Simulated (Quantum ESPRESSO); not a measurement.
# AlN (F-43m): modes at Γ and the response to a field

Aim: the zone-centre modes of AlN (F-43m).

Main program and level: Quantum ESPRESSO 7.5; DFT LDA, scalar-relativistic, plane waves, PseudoDojo norm-conserving pseudopotentials.

Most raw output is cut from this account.

## Step 1: Starting point

The structure is cubic, space group F-43m (No. 216). The conventional cell has a = 4.368 Å, b = 4.368 Å, c = 4.368 Å, α = 90.00°, β = 90.00°, γ = 90.00°. Al has 4 N at 1.89 Å nearest. N has 4 Al at 1.89 Å nearest. Farther neighbours and most contacts between anions are not listed.

## Step 2: A probe with smearing

Before anything dear is run, a loose run with smearing shows whether this is a metal and how far the cell is from rest.

The input, probe.in:

```
&CONTROL
  calculation = 'scf'
  prefix      = 'x'
  outdir      = './tmp'
  pseudo_dir  = './pseudo'
  tprnfor     = .true.
  tstress     = .true.
  verbosity   = 'high'
/
&SYSTEM
  ibrav       = 2
  celldm(1)   = 8.25429937
  nat         = 2
  ntyp        = 2
  ecutwfc     = 92.0
  occupations = 'smearing'
  smearing    = 'gaussian'
  degauss     = 0.01
/
&ELECTRONS
  conv_thr         = 1.0d-07
  mixing_beta      = 0.7
  electron_maxstep = 100
/
ATOMIC_SPECIES
 Al     26.9815  Al.upf
 N      14.0070  N.upf
ATOMIC_POSITIONS crystal
 Al     0.000000000   0.000000000   0.000000000
 N      0.750000000   0.750000000   0.750000000
K_POINTS automatic
 8 8 8 0 0 0
```

Run with:

```console
$ OMP_NUM_THREADS=1 mpirun -n 4 pw.x -nk 4 -in probe.in > probe.out
```

The job ended after 3 s (4 MPI ranks of Arm Neoverse V1, shared host; 11 s of CPU time).

Read from the output:

- volume per atom: 10.42 Å³
- pressure: -4.828 GPa
- gap on the k-mesh: 3.258 eV

A gap of 3.3 eV opens on this mesh, so the crystal is taken as an insulator; the start stands at -4.8 GPa.

## Step 3: Relaxation

The relaxation runs at a cutoff a fifth above that of the response, since stress converges more slowly with the basis than frequencies do. Forces and stress are brought to rest with tight thresholds.

The input, relax.in:

```
&CONTROL
  calculation   = 'vc-relax'
  prefix        = 'x'
  outdir        = './tmp'
  pseudo_dir    = './pseudo'
  tprnfor       = .true.
  tstress       = .true.
  forc_conv_thr = 2.0d-05
  etot_conv_thr = 1.0d-07
  nstep         = 40
/
&SYSTEM
  ibrav       = 2
  celldm(1)   = 8.25429937
  nat         = 2
  ntyp        = 2
  ecutwfc     = 110
  occupations = 'fixed'
  nbnd        = 6
/
&ELECTRONS
  conv_thr         = 1.0d-11
  mixing_beta      = 0.7
  electron_maxstep = 100
/
&IONS
/
&CELL
  press_conv_thr = 0.2
/
ATOMIC_SPECIES
 Al     26.9815  Al.upf
 N      14.0070  N.upf
ATOMIC_POSITIONS crystal
 Al     0.000000000   0.000000000   0.000000000
 N      0.750000000   0.750000000   0.750000000
K_POINTS automatic
 8 8 8 0 0 0
```

Run with:

```console
$ OMP_NUM_THREADS=1 mpirun -n 4 pw.x -nk 4 -in relax.in > relax.out
```

Run time: 16 s. Hardware: 4 MPI ranks.

The steps of the relaxation:

| step | energy less that of the first step (eV) | largest force (eV/Å) | pressure (GPa) | volume (Å³) |
| --- | --- | --- | --- | --- |
| 1 | 0.0000 | 0.0000 | -4.84 | 20.83 |
| 2 | -0.0076 | 0.0000 | 0.14 | 20.32 |
| 3 | -0.0076 | 0.0000 | -0.01 | 20.34 |
| 4 | -0.0076 | 0.0000 | 0.00 | 20.34 |
| 5 | -0.0076 | 0.0000 | 0.00 | 20.34 |

| conventional cell, symmetrised | before | after | change |
| --- | --- | --- | --- |
| a (Å) | 4.368 | 4.333 | -0.8 % |
| b (Å) | 4.368 | 4.333 | -0.8 % |
| c (Å) | 4.368 | 4.333 | -0.8 % |
| volume (Å³/atom) | 10.42 | 10.17 | -2.4 % |

Final coordinates:

```
CELL_PARAMETERS angstrom
-2.16650 0.00000 2.16650
0.00000 2.16650 2.16650
-2.16650 2.16650 0.00000
ATOMIC_POSITIONS crystal
Al 0.00000 0.00000 0.00000
N 0.75000 0.75000 0.75000
```

The last row of the table of steps is pw.x's closing run on a basis chosen anew for the final cell, so its energy can jump.

Read from the output:

```yaml
volume_per_atom: 10.17 Å³
pressure: 0 GPa
gap_on_the_k_mesh: 3.271 eV
```

The volume changes by -2.4 % from the cell with which this run began.

## Step 4: Ground state

Perturbation theory inherits every error of the wavefunctions, so the threshold is set near the limit of the arithmetic. With a gap, occupations are fixed, which also allows the response to an electric field.

The input, scf.in:

```
&CONTROL
  calculation = 'scf'
  prefix      = 'x'
  outdir      = './tmp'
  pseudo_dir  = './pseudo'
  tprnfor     = .true.
  tstress     = .true.
/
&SYSTEM
  ibrav       = 2
  celldm(1)   = 8.18817556
  nat         = 2
  ntyp        = 2
  ecutwfc     = 92.0
  occupations = 'fixed'
  nbnd        = 6
/
&ELECTRONS
  conv_thr         = 1.0d-12
  mixing_beta      = 0.7
  electron_maxstep = 100
/
ATOMIC_SPECIES
 Al     26.9815  Al.upf
 N      14.0070  N.upf
ATOMIC_POSITIONS crystal
 Al     0.000000000   0.000000000   0.000000000
 N      0.750000000   0.750000000   0.750000000
K_POINTS automatic
 8 8 8 0 0 0
```

Run with:

```console
$ OMP_NUM_THREADS=1 mpirun -n 4 pw.x -nk 4 -in scf.in > scf.out
```

The job ended after 3.8 s (4 MPI ranks; 15 s of CPU time).

Read from the output:

* pressure: 0.017 GPa
* gap on the k-mesh: 3.270 eV

The cell stands at 0.017 GPa, close enough for phonons.

## Step 5: Linear response at Γ

At q = 0 one unit cell holds all displacements; symmetry groups them into irreducible representations that are solved one by one. The response to a field gives ε∞ and the Born charges, which polar modes need.

The input, ph.in:

```
phonons
&INPUTPH
  prefix = 'x'
  outdir = './tmp'
  fildyn = 'g.dyn'
  tr2_ph = 1.0d-18
  epsil  = .true.
/
0.000000000000 0.000000000000 0.000000000000
```

Run with:

```console
$ OMP_NUM_THREADS=1 mpirun -n 4 ph.x -nk 4 -in ph.in > ph.out
```

Wall time 30 s (4 MPI ranks).

Read from the output:

```yaml
miss_of_the_charge_sum_rule: 0.003110 e
largest_acoustic_frequency_at_the_zone_centre_before_the_sum_rule: 0.95 cm⁻¹
highest_optical_zone_centre_mode_no_lo_to_term: 669.5 cm⁻¹
lowest_optical_zone_centre_mode: 669.5 cm⁻¹
mean_high_frequency_dielectric_constant: 4.5
largest_born_charge_in_size_third_of_the_trace: 2.531 e
```

Born charge (rows field, columns displacement), before the sum rule (e), principal values of the symmetric part by kind of site:

| atom | atoms with these values | low | middle | high | mean |
| --- | --- | --- | --- | --- | --- |
| Al1 | 1 | 2.53 | 2.53 | 2.53 | 2.53 |
| N2 | 1 | -2.53 | -2.53 | -2.53 | -2.53 |

In full for Al1:

```
2.53 0.00 0.00
0.00 2.53 0.00
0.00 0.00 2.53
```

High-frequency dielectric tensor:

```
4.50 0.00 0.00
0.00 4.50 0.00
0.00 0.00 4.50
```

The acoustic modes at Γ come out as far as 0.9 cm⁻¹ from zero, where they should vanish, a small numerical error; the Born charges miss their sum rule by 0.0031 e, which is good.

## Step 6: Zone-centre analysis

A rigid shift of the crystal must cost nothing, but grids and finite bases break this; the acoustic sum rule is imposed before the matrix is diagonalised again. With Born charges the intensities follow, and the static dielectric tensor.

The input, dynmat.in:

```
&INPUT
  fildyn = 'g.dyn'
  asr    = 'simple'
  fileig = 'dynmat.eig'
  lperm  = .true.
/
```

Run with:

```console
$ dynmat.x -in dynmat.in > dynmat.out
```

It took 0.47 s on 1 thread.

Numbers from this step:

* mean static dielectric constant: 8.247

Unit eigenvectors of the mass-weighted matrix after the sum rule; no LO-TO term. The modes at Γ (shares of kinetic energy by element, %):

| mode | frequency (cm⁻¹) | symmetry | Al % | N % |
| --- | --- | --- | --- | --- |
| 1 | 0.0 | acoustic | 66 | 34 |
| 2 | 0.0 | acoustic | 66 | 34 |
| 3 | 0.0 | acoustic | 66 | 34 |
| 4 | 669.5 | T2 | 34 | 66 |
| 5 | 669.5 | T2 | 34 | 66 |
| 6 | 669.5 | T2 | 34 | 66 |

Displacements in mode 6 (669.5 cm⁻¹), the largest set to 1:
```
Al1  0.00 -0.52  0.00
N2   0.00  1.00  0.00
```

Degenerate modes summed, no LO-TO term. Lines of the infrared spectrum (strongest = 100):

| position (cm⁻¹) | lines merged | label | IR intensity, relative |
| --- | --- | --- | --- |
| 669 | 3 | T2 | 100 |

Static dielectric tensor (ions relaxed, fixed cell):

```
8.25 0.00 0.00
0.00 8.25 0.00
0.00 0.00 8.25
```

The rule moves no optical mode by more than 0.1 cm⁻¹.

## Step 7: Modes along a direction of q (1 0 0)

A longitudinal polar mode sets up a macroscopic field that stiffens it; the term hangs on the direction from which q goes to zero.

The input, dynmat.in:

```
&INPUT
  fildyn = 'g.dyn'
  asr    = 'simple'
  fileig = 'dynmat.eig'
  q(1)   = 1.0
  q(2)   = 0.0
  q(3)   = 0.0
/
```

Run with:

```console
$ dynmat.x -in dynmat.in > dynmat.out
```

The job ended after 0.47 s (1 thread).

This step gave:

```
highest mode moved by the LO-TO term : 906.3 cm⁻¹
```

Zone-centre frequencies as printed; negative means imaginary. Modes:

| mode | frequency (cm⁻¹) |
| --- | --- |
| 1 | 0 |
| 2 | 0 |
| 3 | 0 |
| 4 | 669.5 |
| 5 | 669.5 |
| 6 | 906.3 |

The field moves one mode, from 670 to 906 cm⁻¹; the others stay.

## Step 8: Results

```json
{
  "space group after relaxation": "F-43m",
  "volume per atom": "10.2 Å³",
  "gap on the k-mesh": "3.27 eV",
  "highest optical zone-centre mode (no LO-TO term)": "669.5 cm⁻¹",
  "highest mode moved by the LO-TO term": "906.3 cm⁻¹",
  "mean high-frequency dielectric constant": "4.5",
  "largest Born charge in size (third of the trace)": "2.53 e",
  "mean static dielectric constant": "8.25",
  "imaginary optical modes at the zone centre (no q mesh in this session)": "none"
}
```

**Reading.** At the LDA level the optical modes of AlN (F-43m) at the zone centre (no LO-TO term) lie at 669 cm⁻¹. Along the directions run, the highest mode that the macroscopic field moves lies at 906 cm⁻¹. Lattice motion raises the mean dielectric constant from 4.5 to 8.247. The Born charge of Al is 2.528 e against a formal charge of +3, somewhat under it. The Lyddane-Sachs-Teller relation holds: (ωLO/ωTO)² is 1.83 and ε₀/ε∞ is 1.83. These are harmonic frequencies at zero temperature: anharmonic shifts and linewidths and thermal expansion are left out. The structure comes from a database and need not be the phase that is stable at ambient conditions.

[Host names and launcher messages were left out of these logs when they were recorded.]

[Logs are printed without paths, hosts, clocks, repeated set-up lines and the standing remarks that a program may print on its own settings, such as how far it seeks lower states.]

[Hosts, paths, dates, database ids (printed as entryN), source tags and the programs' standing remarks are cut or masked in the printed files.]
